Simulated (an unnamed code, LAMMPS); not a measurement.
## Glassy CaAl2SiO6 (130 atoms): cheaper and dearer calculations compared

Aim: see how far forces, energy, pressure and gap of glassy CaAl2SiO6 (130 atoms) move when the settings change, and what each change costs. A setting counts as converged where the r.m.s. difference of forces stays under 1 % of the r.m.s. force.

Method: Kohn-Sham DFT, PBE, PAW (set soft_2), plane waves, in the unnamed code.

Measured values to set the calculation against. A Ca0.33Al0.67Si0.33O2 glass plate was measured by high-energy x-ray diffraction at 20 K and the Si-O distance was fitted in the PDF (“Polyhedral units and network connectivity in calcium aluminosilicate glasses from high-energy x-ray diffraction”, 2000, arxiv:cond-mat/0007490): nearest Si–O distance 1.6 Å; nearest Al–O distance 1.75 Å; number of O about Al 3.95; nearest Ca–O distance 2.34 Å; number of O about Ca 5.3.

Report form: the programs' logs are mostly left out.

## (1) Set-up

The cell holds 130 atoms: 26 Al, 13 Ca, 78 O and 13 Si. Cell: a = 11.756 Å, b = 11.756 Å, c = 11.756 Å, α = 90.0°, β = 90.0°, γ = 90.0°. 130 atoms (26 Al, 13 Ca, 78 O, 13 Si) placed at random at 2.9 g/cm³, melted at 4500 K for 20 ps at fixed volume with the Morse and Coulomb pair potential with partial charges (Pedone, Malavasi, Menziani, Cormack and Segre, J. Phys. Chem. B 110, 11780 (2006)). Quenched from 4500 K to 300 K at 10 K/ps and fixed volume, held 5 ps.

Limits known from the start: The quench rate of 10 K/ps is orders of magnitude faster than experiment, which tends to freeze in extra defects. The starting topology of bonds comes from the classical model, and needn't be the one that DFT or experiment would give. Only the Γ point is sampled, in a cell whose shortest periodic width is 12 Å.

## (2) The classical run that made the cell

A classical potential makes the cell, at a small fraction of what the same run would cost in DFT.

This step: classical MD, Morse and Coulomb pair potential with partial charges (Pedone, Malavasi, Menziani, Cormack and Segre, J. Phys. Chem. B 110, 11780 (2006)) (LAMMPS 22 Jul 2025 - Update 4).

Contents of in.lmp:

```
# melt-quench of Al26Ca13O78Si13
units metal
atom_style charge
boundary p p p
region box block 0 11.7561 0 11.7561 0 11.7561
create_box 4 box
mass 1 26.9815   # Al
mass 2 40.0780   # Ca
mass 3 15.9990   # O
mass 4 28.0850   # Si
create_atoms 1 random 26 200328 NULL overlap 1.5 maxtry 2000
create_atoms 2 random 13 200335 NULL overlap 1.5 maxtry 2000
create_atoms 3 random 78 200342 NULL overlap 1.5 maxtry 2000
create_atoms 4 random 13 200349 NULL overlap 1.5 maxtry 2000
pair_style hybrid/overlay pedone 5.5 coul/long 8.0
pair_coeff * * coul/long
pair_coeff 1 3 pedone 0.361581 1.900442 2.164818 0.9   # Al-O
pair_coeff 2 3 pedone 0.030211 2.241334 2.923245 5   # Ca-O
pair_coeff 3 3 pedone 0.042395 1.379316 3.618701 22   # O-O
pair_coeff 3 4 pedone 0.340554 2.006700 2.100000 1   # Si-O
set type 1 charge 1.8
set type 2 charge 1.2
set type 3 charge -1.2
set type 4 charge 2.4
kspace_style pppm 1.0e-4
neigh_modify delay 0 every 1 check yes
thermo_style custom step time temp pe press density
thermo_modify norm yes
timestep 0.002
thermo 100
min_style cg
minimize 1e-4 1e-4 200 2000
reset_timestep 0
velocity all create 4500 200329 mom yes dist gaussian
# [... 11 lines left out ...]
fix md all nvt temp 4500 300 0.2
run 210000 post no
unfix md
thermo 1250
fix md all nvt temp 300 300 0.2
run 2500 post no
unfix md
write_dump all custom glass.dump id type xs ys zs modify sort id
```

On the command line:

```
$ lmp -in in.lmp -log none -nocite
```

## (3) Plane-wave single point

The first run fixes the reference, at a cutoff of 420 eV.

Contents of input.yaml:

```yaml
crystal:
  lattice:
    - [11.7561, 0.0, 0.0]
    - [0.0, 11.7561, 0.0]
    - [0.0, 0.0, 11.7561]
  atoms:
    - { symbol: Al, position: [0.23093, 0.36923, 0.4575] }
    - { symbol: Al, position: [0.30399, 0.26528, 0.02212] }
    - { symbol: Al, position: [0.30872, 0.9834, 0.04934] }
    - { symbol: Al, position: [0.10475, 0.60583, 0.49508] }
    - { symbol: Al, position: [0.22768, 0.08362, 0.43381] }
    - { symbol: Al, position: [0.27843, 0.18349, 0.2481] }
    - { symbol: Al, position: [0.55475, 0.28589, 0.94307] }
    - { symbol: Al, position: [0.08782, 0.02825, 0.66899] }
    - { symbol: Al, position: [0.86694, 0.13193, 0.67791] }
    - { symbol: Al, position: [0.73262, 0.61437, 0.15614] }
    - { symbol: Al, position: [0.1283, 0.79244, 0.69987] }
    - { symbol: Al, position: [0.69072, 0.40768, 0.32577] }
    - { symbol: Al, position: [0.97482, 0.45846, 0.13877] }
    - { symbol: Al, position: [0.96399, 0.40483, 0.40423] }
    - { symbol: Al, position: [0.08993, 0.9282, 0.9123] }
    - { symbol: Al, position: [0.49919, 0.37943, 0.52224] }
    - { symbol: Al, position: [0.46993, 0.14971, 0.4312] }
    - { symbol: Al, position: [0.46573, 0.70895, 0.58644] }
    - { symbol: Al, position: [0.5169, 0.48401, 0.76822] }
    - { symbol: Al, position: [0.34836, 0.95369, 0.58116] }
    - { symbol: Al, position: [0.51915, 0.22917, 0.18556] }
    - { symbol: Al, position: [0.84019, 0.05053, 0.91926] }
    - { symbol: Al, position: [0.73343, 0.08596, 0.1507] }
    - { symbol: Al, position: [0.07993, 0.29675, 0.64949] }
    - { symbol: Al, position: [0.30652, 0.51968, 0.65077] }
    - { symbol: Al, position: [0.10284, 0.0083, 0.18326] }
    - { symbol: Ca, position: [0.93698, 0.58061, 0.76081] }
    - { symbol: Ca, position: [0.58874, 0.06424, 0.67219] }
    - { symbol: Ca, position: [0.99172, 0.96423, 0.41806] }
    - { symbol: Ca, position: [0.02786, 0.68497, 0.2477] }
    - { symbol: Ca, position: [0.57306, 0.99807, 0.96354] }
    - { symbol: Ca, position: [0.82767, 0.85474, 0.6397] }
    [... 92 atom lines left out ...]
    - { symbol: Si, position: [0.63791, 0.9454, 0.3538] }
    - { symbol: Si, position: [0.76221, 0.38187, 0.6995] }
    - { symbol: Si, position: [0.21984, 0.44427, 0.20798] }
    - { symbol: Si, position: [0.96119, 0.20399, 0.23365] }
    - { symbol: Si, position: [0.45927, 0.81602, 0.19394] }
    - { symbol: Si, position: [0.29332, 0.75456, 0.39328] }
kpoints:
  mp_grid: { grid: [1, 1, 1] }
hamiltonian:
  xc: pbe
scf:
  occupations: { method: fermi_dirac, width: 0.05 }
output:
  forces: true
  stress: true
  populations: true
  dos:
    method: { smearing: { sigma: 0.15 } }
    de: 0.1
    projected: { site_lists: { Al: [Al], Ca: [Ca], O: [O], Si: [Si] } }
  eigenvalues: true
  write_density: true
  write_potential: true
  volumetric_format: npy
```

On the command line:

```
$ dft run input.yaml --threads 8 --pin off --max-ram 15872MiB --backend cpu --events-out ev --progress --plain --runs-dir out
```

It took 21 s on 8 threads of Arm Neoverse V2, shared host; peak memory 2.4 GiB; 2.6 min of CPU time.

Numbers from this run:

* free energy: -90289.0417 eV
* free energy per atom: -694.5311 eV/atom
* SCF cycles: 9
* pressure: 5.305 GPa
* r.m.s. force component: 1.27 eV/Å
* longest force: 4.208 eV/Å
* Fermi energy: 6.93 eV
* gap (highest filled to lowest empty level): 3.404 eV
* spilling of the projection: 0.01183

The r.m.s. force component of 1.3 eV/Å and the pressure of 5.3 GPa set the scale for the differences below.

## (4) Support functions high

The cell is solved in localised support functions. Besides, the program derives a nominal cutoff of 631 eV for this run, against the reference's 420.

This step: Kohn-Sham DFT, PBE, PAW (set soft_2), localised support functions (high) (unnamed code).

input.yaml, the sections that differ from step 3:

```yaml
scf:
  occupations: { method: fermi_dirac, width: 0.05 }
  eigensolver: { kind: { support_functions: { accuracy: high } } }
  max_iter: 150
output:
  forces: true
  stress: true
  populations: true
  dos:
    method: { smearing: { sigma: 0.08 } }
    de: 0.1
    projected: { site_lists: { Al: [Al], Ca: [Ca], O: [O], Si: [Si] } }
  eigenvalues: true
# crystal, kpoints, hamiltonian: as in step 3
```

The job ended after 11 min (8 threads; peak memory 14 GiB; 84 min of CPU time).

The program notes that the band table was not solved further than the SCF left it, no search for missed states was made and it switched symmetry off.

Keys that differ from the reference: support_functions.accuracy = "high" and scf.max_iter = 150.

Forces differ from the reference by 0.66 meV/Å r.m.s., 0.052 % of their size, well within a tolerance of 1 %; the energy by -4.9 meV/atom. It took 11 min and 21 cycles; the reference's time can't be set against it, since the two runs asked for unlike analyses.

## (5) Dispersion D3(BJ)+ATM

Semilocal functionals miss long-range dispersion, so a term for it is added. Such a term doesn't depend on the density, so the levels stay.

This step: Kohn-Sham DFT, PBE+D3(BJ) with three-body term, PAW (set soft_2), plane waves (unnamed code).

input.yaml, the sections that differ from step 4:

```yaml
hamiltonian:
  xc: pbe
  dispersion: d3bjatm
scf:
  occupations: { method: fermi_dirac, width: 0.05 }
output:
  forces: true
  stress: true
  populations: true
  dos:
    method: { smearing: { sigma: 0.15 } }
    de: 0.1
    projected: { site_lists: { Al: [Al], Ca: [Ca], O: [O], Si: [Si] } }
  eigenvalues: true
# crystal, kpoints: as in step 4
```

It took 20 s on 8 threads; peak memory 2.4 GiB.

Forces differ from the reference by 6.8 meV/Å r.m.s., 0.54 % of their size; the pressure by -2.1 GPa.

## (6) Cutoff 250 eV

The basis is cut, and this run measures the price in accuracy. It goes from 420 to 250 eV.

This step: Kohn-Sham DFT, PBE, PAW (set soft_2), plane waves (unnamed code).

Edit input.yaml of step 5 so:

```diff
@@ -11,3 +11,2 @@
   xc: pbe
-  dispersion: d3bjatm
 scf:
@@ -19,3 +18,3 @@
   dos:
-    method: { smearing: { sigma: 0.15 } }
+    method: { smearing: { sigma: 0.1 } }
     de: 0.1
@@ -23 +22,3 @@
   eigenvalues: true
+basis:
+  ecutwfc: "250 eV"
```

It took 12 s on 8 threads; peak memory 1.4 GiB; 88 s of CPU time.

The program notes that the cutoff lies under the one recommended for these potentials.

Forces differ from the reference by 136 meV/Å r.m.s., 11 % of their size, far over a tolerance of 1 %; the energy by +1168 meV/atom, the pressure by +2.4 GPa and the gap by -0.11 eV. The setting is coarser than the default on purpose.

## (7) Own harder PAW set (930 eV)

Another set of potentials is tried, to see how much of the result hangs on them. The valence count goes from 728 to 936 electrons, so the frozen core changes too. Besides, the cutoff goes from 420 to 930 eV.

This step: Kohn-Sham DFT, PBE, PAW (dft set), plane waves (unnamed code).

Edit input.yaml of step 6 so:

```diff
@@ -11,2 +11,3 @@
   xc: pbe
+  pseudopotentials: { kind: paw, source: dft }
 scf:
@@ -22,3 +23 @@
   eigenvalues: true
-basis:
-  ecutwfc: "250 eV"
```

It took 90 s on 8 threads; peak memory 8.1 GiB; 12 min of CPU time.

Keys that differ from the reference: hamiltonian.pseudopotentials.kind = "paw" and hamiltonian.pseudopotentials.source = "dft".

Forces differ from the reference by 7.2 meV/Å r.m.s., 0.56 % of their size. It took 90 s and 13 cycles; the reference's time can't be set against it, since the two runs asked for unlike analyses.

## (8) Accuracy high

The program's preset is set to high. The cutoff stays at 420 eV, so this doesn't test the plane-wave basis.

This step: Kohn-Sham DFT, PBE, PAW (set soft_2), plane waves (unnamed code).

input.yaml, the sections that differ from step 7:

```yaml
hamiltonian:
  xc: pbe
output:
  forces: true
  stress: true
  populations: intrinsic
  dos:
    method: { smearing: { sigma: 0.08 } }
    de: 0.1
    projected: { site_lists: { Al: [Al], Ca: [Ca], O: [O], Si: [Si] } }
  eigenvalues: true
accuracy: high
# crystal, kpoints, scf: as in step 7
```

Wall time 23 s (8 threads); peak memory 2.6 GiB; 2.9 min of CPU time.

Forces differ from the reference by 0.019 meV/Å r.m.s., 0.0015 % of their size, well within a tolerance of 1 %.

## (9) Functional PBEsol

PBEsol restores the gradient expansion of exchange for slowly varying densities and usually gives shorter bonds in solids than PBE.

This step: Kohn-Sham DFT, PBEsol, PAW (set soft_2), plane waves (unnamed code).

Edit input.yaml of step 8 so:

```diff
@@ -10,3 +10,3 @@
 hamiltonian:
-  xc: pbe
+  xc: pbesol
 scf:
@@ -16,3 +16,3 @@
   stress: true
-  populations: intrinsic
+  populations: true
   dos:
@@ -22,2 +22 @@
   eigenvalues: true
-accuracy: high
```

Wall time 20 s (8 threads); peak memory 2.4 GiB; 2.5 min of CPU time.

Forces differ from the reference by 41 meV/Å r.m.s., 3.2 % of their size; the pressure by -3.4 GPa and the gap by -0.090 eV.

## (10) A changed input

A doubtful change is made on purpose, to see how the program answers.

This step: Kohn-Sham DFT, PBE, PAW (set soft_2), plane waves (unnamed code).

input.yaml, the sections that differ from step 9:

```yaml
hamiltonian:
  xc: pbe
scf:
  occupations: { method: fermi_dirac, width: 0.05 }
  max_iter: 50
output:
  forces: true
total_charge: -6
# crystal, kpoints: as in step 9
```

Elapsed: 23 s, on 8 threads; peak memory 2.4 GiB; 2.9 min of CPU time.

The SCF closed, but on a changed input, so its numbers are not taken as the system's.

The change made on purpose: total_charge = -6.

How far it lies from the reference, the plane-wave single point:

* r.m.s. difference of force components: 299.2 meV/Å
* longest difference of force vectors: 1176 meV/Å
* force difference over r.m.s. force: 23.56 %

## (11) A repeat

The input is that of the reference in all keys that bear on the result, so the run is a repeat.

input.yaml, the sections that differ from step 10:

```yaml
scf:
  occupations: { method: fermi_dirac, width: 0.05 }
output:
  forces: true
  stress: true
  populations: true
  dos:
    method: { smearing: { sigma: 0.1 } }
    de: 0.1
    projected: { site_lists: { Al: [Al], Ca: [Ca], O: [O], Si: [Si] } }
  eigenvalues: true
# crystal, kpoints, hamiltonian: as in step 10
# total_charge: removed
```

Run time: 20 s. Hardware: 8 threads; peak memory 2.4 GiB.

Forces differ from the reference by 0.001 meV/Å r.m.s., 0 % of their size.

## (12) What each setting buys

Differences are against the plane-wave reference (Kohn-Sham DFT, PBE, PAW (set soft_2), plane waves), whose r.m.s. force component is 1.27 eV/Å. Energies are set beside the reference only for runs with its functional, potentials and electron count. The program adds a Pulay correction for the finite basis to its stress, so pressure follows the cutoff otherwise than in a code without one. Times are for 8 threads of Arm Neoverse V2, shared host. The reference's time includes grids, which some other runs skip.

| run | Δ force, r.m.s. (meV/Å) | share of r.m.s. force (%) | Δ energy (meV/atom) | Δ pressure (GPa) | Δ gap (eV) | cycles | time | host memory (GiB) |
| --- | --- | --- | --- | --- | --- | --- | --- | --- |
| reference | - | - | - | - | - | 9 | 21 s | 2.4 |
| support functions high | 0.661 | 0.052 | -4.87 | 0.0036 | 6.0e-4 | 21 | 11 min | 14 |
| dispersion D3(BJ)+ATM | 6.85 | 0.539 | - | -2.15 | 0 | 9 | 20 s | 2.4 |
| cutoff 250 eV | 136 | 10.7 | 1168 | 2.38 | -0.106 | 11 | 12 s | 1.4 |
| own harder PAW set (930 eV) | 7.16 | 0.564 | - | -0.0047 | 0.0028 | 13 | 90 s | 8.1 |
| accuracy high | 0.019 | 0.0015 | 0 | 0 | 0 | 12 | 23 s | 2.6 |
| functional PBEsol | 40.5 | 3.19 | - | -3.39 | -0.0903 | 10 | 20 s | 2.4 |
| repeat of the reference | 0.001 | 0 | 0 | 0 | 0 | 9 | 20 s | 2.4 |

[end of part 1 of 2]

[Logs are printed without paths, hosts, clocks, repeated set-up lines and the standing remarks that a program may print on its own settings, such as how far it seeks lower states.]

[Hosts, paths, dates, database ids (printed as entryN), source tags and the programs' standing remarks are cut or masked in the printed files.]
